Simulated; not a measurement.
# BN (Qingsongite): band gap by G0W0 on PBE, part 2 of 2

Wanted: the gap of BN (Qingsongite) with a many-body correction, and the time that it takes.

PBE, then G0W0 on it, plane waves, PAW. Known limits of the many-body steps: finite bands, screening cutoff and k mesh; no spin-orbit coupling in G0W0.

So far. Step 2 (The PBE band structure): Over mesh and path the gap is 4.467 eV, from k = Γ to k = (-0.500, -0.500, 0.000). The least direct gap found is 8.825 eV, at k = Γ.

In doubt: masses and optical values from hybrid runs of this build are listed as unsure (in some of the runs), which bears on the screening that GW takes from such a start.

### Step 3. The quasiparticle correction

G0W0 replaces the xc potential by a self-energy built once from the orbitals of the start. Levels are corrected in the window of bands that the input names, at points of the mesh.

This step: G0W0 on PBE, plane waves, PAW; PAW set soft_1.

File input.yaml:

```yaml
crystal:
  lattice:
    - [0.0, 1.8075, 1.8075]
    - [1.8075, 0.0, 1.8075]
    - [1.8075, 1.8075, 0.0]
  atoms:
    - { symbol: B, position: [0.0, 0.0, 0.0] }
    - { symbol: "N", position: [0.25, 0.25, 0.25] }
kpoints:
  mp_grid: { grid: [8, 8, 8] }
hamiltonian:
  xc: pbe
  pseudopotentials: { kind: paw, paw: { folder: soft_1 } }
scf:
  occupations: { method: fixed }
gw:
  n_empty_bands: 75
  ecut_chi: 200.0
  qp_bands: [v2, c2]
  qp_kpoints: band_edges
  screening: { model: contour_deformation }
```

Command:

```sh
$ dft run input.yaml --threads 3 --pin off --max-ram 92160MiB --backend cuda --events-out ev --progress --plain --runs-dir out --devices 1 --max-vram 13GiB
```

Numbers of over 12 decimals in the logs are rounded to 6 here.

What it wrote:

```text
GPUs: using 1 of 1 available (devices: 1).
[...]
GPU FFT provider: cuFFT
GPU libraries: cuBLAS 13.8.2, cuFFT 12.4.0, cuSOLVER 12.3.4
Crystal: 2 atoms, lattice volume = 11.810 Å³
Basis set: ecut = 420 eV, 259 PW (Γ)
Bands: 8, of which v1, the nominal top of the filled ones, is band 4 counted from 1 (3 counted from 0)
Symmetry: 24 space group operations
[...]
k-points: 29 of 512 (time reversal used)
[...]
GPU buffer pool allocated for 5832 grid points (all kernels)
[...]
SCF iter   1: F=—  HF=-542.931690 eV  |F-HF|=—  |Δ(HF+E_count)|=         —  Δρ=1.45e-1  dr2=2.02e0  ethr=3.10e-3  ⟨swp⟩=4.0  Hψ=1375  notcnv=0  defer=46
[...]
SCF iter   6: F=-542.279054 eV  HF=-542.279054 eV  |F-HF|=1.98e-8  |Δ(HF+E_count)|=   3.56e-7  Δρ=1.94e-5  dr2=1.06e-8  ethr=1.25e-9  ⟨swp⟩=3.1  Hψ=1218  notcnv=0
SCF 1 converged in 6 iterations: F = -542.279054 eV  dr2 = 1.06e-8
[...]
NSCF: frozen V_eff on 29 k-points, pencils in batches of 32, up to order 32
the band table was solved once the SCF had ended and its energy, with any forces and stress, was formed, with the checks that follow a solve (1693 applications of the Hamiltonian). They found nothing against the state; the energy, forces and stress were not computed again (output.eigenvalues in the input reference)
[...]
G₀W₀ screening: q 1/29
[... further progress lines ...]
SCF converged after 6 iterations
Free energy (F): -542.279054 eV
[...]
Internal energy: -542.279054 eV  (E = F + TS)
E sigma→0 (E₀):  -542.279054 eV
Fermi energy:    11.169687 eV
[...]
--- Band table (eV; the first three rows and the last of 29) ---
[...]
--- G₀W₀: contour deformation, 6 samples at zero and on the imaginary axis and 2 off it, 512 q-points, 75 empty bands' worth ---
  eigenvalues of the whole cell's RPA ε∞ on this k-mesh (on a slab, of 1 + 4πα/V) = 4.3837, 4.3837, 4.3837; static W/v taken at q = 0 is 0.228118
  bands read: the sum over 79 bands ends inside a degenerate multiplet in 2 slots, whose members it reads at an even weight; the widest, k=0: bands 78 to 80 (counted from 1) at 2/3 each
  gw.qp_kpoints: band_edges: 11 of 29 stored k-points solved, in 1 pass; an edge of the gap read off the rows below is read off those points alone
    valence top: of the k-points left out ik 10 came nearest to being solved in a further pass, in band 4 (counted from 1, as in the quasiparticle table): it holds the edge there only if its correction is more favourable than any solved in that band by at least 1.192 eV; those differ by 0.402 eV
    conduction bottom: of the k-points left out ik 18 came nearest to being solved in a further pass, in band 5 (counted from 1, as in the quasiparticle table): it holds the edge there only if its correction is more favourable than any solved in that band by at least 1.132 eV; those differ by 0.649 eV
    ik  band        ε_KS         Σx   Σc(E_QP)       V_xc       Z   E_QP_lin       E_QP  E_QP is
     0     3     11.1697   -22.8532     2.5518   -19.2879  0.8250    10.1521    10.1562  root
     0     4     11.1697   -22.8532     2.5518   -19.2879  0.8250    10.1521    10.1562  root
     0     5     19.9949    -7.9536    -5.5204   -14.6768  0.8384    21.2044    21.1976  root
     0     6     19.9949    -7.9536    -5.5204   -14.6768  0.8384    21.2044    21.1976  root
     1     3     10.7900   -22.6870     2.6181   -19.0227  0.8244     9.7394     9.7439  root
     1     4     10.7900   -22.6870     2.6181   -19.0227  0.8244     9.7394     9.7439  root
     1     5     20.3562    -8.7946    -5.5657   -15.4618  0.8349    21.4635    21.4576  root
     1     6     20.5650    -8.0587    -5.6574   -14.9582  0.8351    21.8148    21.8072  root
     2     3     10.0417   -22.5452     2.7963   -18.6341  0.8226     8.9213     8.9268  root
     2     4     10.0417   -22.5452     2.7963   -18.6341  0.8226     8.9213     8.9268  root
     2     5     20.8072    -9.4874    -5.6531   -16.1610  0.8318    21.8329    21.8276  root
     2     6     21.5140    -8.0086    -5.8860   -15.1806  0.8307    22.8091    22.8001  root
     3     3      9.4448   -22.5508     2.9653   -18.4140  0.8207     8.2669     8.2733  root
     3     4      9.4448   -22.5508     2.9653   -18.4140  0.8207     8.2669     8.2733  root
     3     5     21.1677    -9.9273    -5.7037   -16.6060  0.8301    22.1476    22.1427  root
     3     6     21.8799    -7.7569    -5.9070   -14.9187  0.8314    23.1436    23.1348  root
     4     3      9.2280   -22.5720     3.0305   -18.3494  0.8200     8.0291     8.0359  root
     4     4      9.2280   -22.5720     3.0305   -18.3494  0.8200     8.0291     8.0359  root
     4     5     21.3023   -10.0915    -5.7185   -16.7689  0.8296    22.2659    22.2612  root
     4     6     21.8854    -7.6378    -5.8666   -14.7319  0.8328    23.1211    23.1128  root
     5     3     10.0591   -22.3507     2.7397   -18.5045  0.8232     8.9472     8.9526  root
     5     4     10.0591   -22.3507     2.7397   -18.5045  0.8232     8.9472     8.9526  root
     5     5     19.3213    -8.1052    -5.3721   -14.5388  0.8407    20.3879    20.3828  root
     5     6     21.5254    -8.3798    -5.8483   -15.5339  0.8298    22.8404    22.8312  root
    11     3      9.0284   -22.0863     2.9554   -17.9278  0.8207     7.8185     7.8254  root
    11     4     10.7292   -22.7876     2.6608   -19.0716  0.8239     9.6695     9.6741  root
    11     5     20.8314    -7.8509    -5.7978   -14.9148  0.8331    22.1058    22.0975  root
    11     6     20.9604    -8.8803    -5.6783   -15.6515  0.8321    22.0595    22.0534  root
    12     3      8.1591   -22.1365     3.2112   -17.6535  0.8173     6.8787     6.8872  root
    12     4      8.1591   -22.1365     3.2112   -17.6535  0.8173     6.8787     6.8872  root
    12     5     17.9680    -8.1446    -5.0969   -14.1118  0.8452    18.8414    18.8383  root
    12     6     22.7114    -8.5450    -5.9210   -15.5022  0.8278    23.7540    23.7476  root
    17     3      6.7614   -22.1971     3.5953   -17.2203  0.8112     5.3682     5.3798  root
    17     4      6.7614   -22.1971     3.5953   -17.2203  0.8112     5.3682     5.3798  root
    17     5     16.3745    -8.0423    -4.7771   -13.5086  0.8505    17.0655    17.0637  root
    17     6     20.9932    -7.8127    -5.3483   -13.9753  0.8453    21.8106    21.8075  root
    20     3      6.2650   -22.2403     3.7332   -17.0911  0.8089     4.8357     4.8490  root
    20     4      6.2650   -22.2403     3.7332   -17.0911  0.8089     4.8357     4.8490  root
    20     5     15.6360    -8.0447    -4.6230   -13.2851  0.8527    16.2547    16.2533  root
    20     6     20.4064    -7.9318    -5.2302   -13.9273  0.8478    21.1742    21.1716  root
    23     3      6.3444   -22.6411     3.8090   -17.3688  0.8077     4.8669     4.8811  root
    23     4      7.7197   -22.0573     3.3118   -17.4346  0.8159     6.3993     6.4088  root
    23     5     20.7661    -7.9987    -5.4851   -14.4877  0.8370    21.7750    21.7700  root
    23     6     22.3428    -8.4695    -6.0344   -15.6212  0.8269    23.4674    23.4600  root
```

Run time: 26 s. Hardware: 1 × NVIDIA H100 80GB HBM3 (shared by 6 runs) with 3 threads of AMD EPYC 7R13 (Zen 3), shared host; peak memory 0.97 GiB; 28 s of CPU time.

Numbers from this step:

- bands summed: 79
- RPA ε∞ on this mesh (eigenvalues): 4.384, 4.384, 4.384
- plane waves in the screening matrix: 65
- q-points in the mesh: 512
- G0W0 gap over the corrected points: 6.097 eV
- k of the valence top: 0, 0, 0
- k of the conduction bottom: 0, -0.5, -0.5
- starting gap on the mesh: 4.466 eV
- Z at the valence top: 0.8250
- Z at the conduction bottom: 0.8527
- least direct G0W0 gap over the corrected points: 11.04 eV

Over 11 of 29 irreducible mesh points the G0W0 gap is 6.097 eV, from k = Γ to k = (0.000, -0.500, -0.500). The PBE gap of this run on the mesh is 4.466 eV. The two states that bound the G0W0 gap lie that far apart at the start, so the correction of the gap is 6.097 − 4.466 = +1.631 eV. The start of this run differs from the step before in mesh (10×10×10 and 8×8×8).

Labels follow the order of the start: v1 is the top filled band, c1 the lowest empty one; levels that stay degenerate share a row, the window can cut a multiplet, doubted levels are not marked in this list, bands outside the window were not corrected, and the list may be a part of the corrected levels. The levels before and after the correction (eV, zero at the valence-band top of each column):

```tsv
	conduction bottom	valence top
Kohn-Sham	4.47	0.00
G0W0	6.10	0.00
```

```tsv
	level	occupation	energy (eV)
Kohn-Sham	Γ v2-v1	2	0.000
Kohn-Sham	Γ c1-c2	0	8.825
Kohn-Sham	(0 -0.5 -0.5) v2-v1	2	-4.905
Kohn-Sham	(0 -0.5 -0.5) c1	0	4.466
Kohn-Sham	(0 -0.5 -0.5) c2	0	9.237
G0W0	Γ v2-v1	2	0.000
G0W0	Γ c1-c2	0	11.041
G0W0	(0 -0.5 -0.5) v2-v1	2	-5.307
G0W0	(0 -0.5 -0.5) c1	0	6.097
G0W0	(0 -0.5 -0.5) c2	0	11.015
```

The parts of the quasiparticle energy for the two states that bound the G0W0 gap, in eV on the run's own scale (QP = start + Σx + Σc − Vxc, with Σc at the quasiparticle energy):

```tsv
edge	k	band	start	Σx	Σc	Vxc	Z	QP
valence top	Γ	3	11.170	−22.853	2.552	−19.288	0.825	10.156
conduction bottom	(0.000, -0.500, -0.500)	5	15.636	−8.045	−4.623	−13.285	0.853	16.253
```

### Step 4. The runs together

Each gap is the least one over the points named; times are wall times on shared hosts, not benchmarks. A G0W0 time includes the run's own self-consistent start. Rows marked * are further runs, not shown as steps, whose inputs differ from the G0W0 step on the same start in the columns given; solver thresholds can differ too. Symmetry makes (-0.500, -0.500, 0.000) and (0.000, -0.500, -0.500) one point.

```tsv
level	mesh	files, cutoff	bands summed, screening	points	gap (eV)	valence top	conduction bottom	least direct gap (eV)	time
PBE	10×10×10	soft_1 PAW, 420 eV	-	mesh and path	4.467	Γ	(-0.500, -0.500, 0.000)	8.825	8.7 s
G0W0@PBE*	8×8×8	soft_1 PAW, 420 eV	16, 60 eV	11 of 29 irreducible mesh points	5.620	Γ	(0.000, -0.500, -0.500)	10.830	23 s
G0W0@PBE*	8×8×8	soft_1 PAW, 420 eV	39, 120 eV	11 of 29 irreducible mesh points	5.895	Γ	(0.000, -0.500, -0.500)	10.882	16 s
G0W0@PBE	8×8×8	soft_1 PAW, 420 eV	79, 200 eV	11 of 29 irreducible mesh points	6.097	Γ	(0.000, -0.500, -0.500)	11.041	26 s
G0W0@PBE*	6×6×6	soft_1 PAW, 420 eV	39, 120 eV	8 of 16 irreducible mesh points	5.894	Γ	(0.000, -0.500, -0.500)	10.882	13 s
G0W0@PBE*	8×8×8	soft_1 PAW, 420 eV	39, 120 eV, plasmon pole	11 of 29 irreducible mesh points	5.863	Γ	(0.000, -0.500, -0.500)	10.865	24 s
```

### Step 5. Results

```yaml
pbe_gap_over_mesh_and_path: 4.467 eV, from k = Γ to k = (-0.500, -0.500, 0.000)
g0w0_pbe_gap_over_11_of_29_irreducible_mesh_points: 6.097 eV, from k = Γ to k = (0.000, -0.500, -0.500)
gw_settings: 8×8×8 mesh, 75 empty bands, screening to 200 eV, PAW set soft_1 files
known_limits: finite bands, screening cutoff and k mesh; no spin-orbit coupling in G0W0
```

In words: Over 11 of 29 irreducible mesh points the G0W0 gap is 6.097 eV, from k = Γ to k = (0.000, -0.500, -0.500). The PBE gap of this run on the mesh is 4.466 eV. The two states that bound the G0W0 gap lie that far apart at the start, so the correction of the gap is 6.097 − 4.466 = +1.631 eV. The valence state moves by 10.156 − 11.170 = −1.014 eV and the conduction state by 16.253 − 15.636 = +0.617 eV, on the run's own scale; with 16 bands the edge states move by +0.022 and +1.176 eV, so the split between the edges depends on the bands and cutoff. Both edges that PBE shows over mesh and path lie at k points where levels were corrected. Levels at other points were not corrected, so a lower G0W0 gap elsewhere in the zone is not ruled out. From 16 bands and 60 eV to 79 bands and 200 eV the gap moves by 6.097 − 5.620 = +0.477 eV (rung by rung 5.620, 5.895, 6.097 eV); bands and screening cutoff rise together, so their parts are not told apart. A line in one over the bands through the two highest rungs gives 6.097 + (6.097 − 5.895) × 39 / (79 − 39) = 6.294 eV, and through the pair below 5.895 + (5.895 − 5.620) × 16 / (39 − 16) = 6.086 eV. The two differ by 0.208 eV, not under the 0.030 eV asked, so the law does not hold well over these rungs and the limit is not known. With the 6×6×6 mesh in place of the 8×8×8 mesh and all else as in the G0W0@PBE row with 39 bands, the gap differs by 5.894 − 5.895 = −0.001 eV, and that of the start by 4.465 − 4.466 = −0.001 eV. With the plasmon pole model in place of the contour deformation model and all else as in the G0W0@PBE row with 39 bands, the gap differs by 5.863 − 5.895 = −0.032 eV. G0W0 on other starts in this series, not shown as steps and not all at these settings: 6.386 eV on HSE06 (8×8×8, soft_1 PAW, 39 bands, 120 eV) and 6.542 eV on PBE0 (8×8×8, soft_1 PAW, 39 bands, 120 eV). The G0W0 runs are scalar-relativistic. G0W0@PBE runs of this series with other atomic data on the same mesh, not shown as steps, give 5.903 eV (hard PAW, 870 eV, 39 bands, screening to 120 eV; the table's row with the same empty bands and screening cutoff has 5.895 eV); where bands and cutoffs differ too, the part of the files is not isolated.

[Paths, hosts, dates, memory and timing lines, banners, echoed tables and standing remarks are left out of the program output.]

[Logs are printed without paths, hosts, clocks, repeated set-up lines and the standing remarks that a program may print on its own settings, such as how far it seeks lower states.]

[Runs of the session that timed out or met a known fault of the program may be left out.]

[Cells called generated may have been cut or substituted from an entry of the Crystallography Open Database or the Materials Project.]

[Hosts, paths, dates, database ids (printed as entryN), source tags and the programs' standing remarks are cut or masked in the printed files.]

[Where an RPA ε∞ is given, it is that of the G0W0 mesh and is not shown converged in it. Names of k-points follow the symmetry that the program found, which can be lower than the space group named. Band edges on a path are those of the sampled points; other points can move an edge, and change direct to indirect where valleys lie close.]

[Hybrid gaps are those of their k-mesh and are not shown converged in it.]
